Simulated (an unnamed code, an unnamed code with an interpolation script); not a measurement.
Rows from a G0W0 calculation on AlPO4 (P2_1) (unnamed code; G0W0 on LDA, plane waves, PAW; 4×2×4 mesh, 1357 empty bands, screening to 220 eV), in eV. Spin-orbit coupling is left out.

```
row                      k  band  start       Σx  Σc at the solution      Vxc
  A  (0.000, 0.000, 0.250)    c1  6.683   -6.293              -3.138  -10.872
  B  (0.000, 0.000, 0.250)    c2  8.773   -7.636              -3.734  -13.196
  C                      Γ    c1  5.941   -6.024              -3.113  -10.531
  D                      Γ    c2  8.217   -7.387              -3.683  -12.830
  E                      Γ    v1  0.462  -26.768               3.770  -21.003
  F  (0.000, 0.000, 0.250)    v1  0.462  -26.793               3.772  -21.026
```

Question: Give the quasiparticle energies and the shift of each level.

The quasiparticle equation reads E = start + Σx + Σc(E) − Vxc.

```
row  E (eV)  shift (eV)
  A   8.124      +1.441
  B  10.599      +1.826
  C   7.335      +1.394
  D   9.977      +1.760
  E  -1.533      −1.995
  F  -1.532      −1.994
```

The gap over the computed points goes from 5.48 eV to 8.87 eV.

Limits: not at the basis limit; coarse k mesh.

The run (unnamed code, G0W0, LDA, AlPO4, 12 atoms, k-mesh 4×2×4, cutoff 420 eV, 1357 empty bands, screening cutoff 220 eV, contour deformation) took 6.3 min on 1 × NVIDIA GB200 (shared by up to 2 runs) with 16 threads of Arm Neoverse V2, shared host.

[Paths, hosts, dates, memory and timing lines, banners, echoed tables and standing remarks are left out of the program output.]

[Logs are printed without paths, hosts, clocks, repeated set-up lines and the standing remarks that a program may print on its own settings, such as how far it seeks lower states.]

[Runs of the session that timed out or met a known fault of the program may be left out.]

[Hosts, paths, dates, database ids (printed as entryN), source tags and the programs' standing remarks are cut or masked in the printed files.]
